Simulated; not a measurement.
```
HfCl (model structure) sheet: optical absorption
1.0
     3.39701    0.00000    0.00000
     1.69850    2.94190    0.00000
     0.00000    0.00000   20.80000
Hf Cl
2 2
Direct
  0.33333 0.33333 0.55511
  0.66667 0.66667 0.44489
  0.00000 0.00000 0.36057
  0.00000 0.00000 0.63943
# method: DFT, PBE, plane-wave PAW, default files, scalar-relativistic, independent-particle optical response without local fields (and 2 further levels or steps)
# program: unnamed code
# settings of one run: response mesh 21×21×1, line width 0.05 eV, carrier damping 0.03 eV, cutoff 420 eV, Fermi-Dirac occupations, smearing width 0.05 eV, geometry relaxed
# cost: 3 runs, 63 s in all on 4 threads of Intel Xeon Platinum 8559C (Emerald Rapids), shared host (the runs of this entry)
# notes: Values taken over the cell’s volume include its vacuum. The program’s warnings: optics band completion and optics on partly filled bands. Bands touch or overlap by little at this level, so the carriers are few and their weight hangs on smearing, mesh and functional. The Fermi-Dirac width of 0.05 eV acts as an electron temperature of 580 K in the carriers’ term. The carriers’ damping of 0.03 eV is typed, not computed; it shapes the response at the lowest energies. The run has no spin polarisation; magnetic order or correlation, untested here, could change the spectrum. Spin-orbit coupling is left out although heavy atoms are present.
# gap on the path: 0 eV
# strongest absorbance peak: 6.74 eV
# peak absorbance: 23.5 %
```

[Logs are printed without paths, hosts, clocks, repeated set-up lines and the standing remarks that a program may print on its own settings, such as how far it seeks lower states.]

[Hosts, paths, dates, database ids (printed as entryN), source tags and the programs' standing remarks are cut or masked in the printed files.]
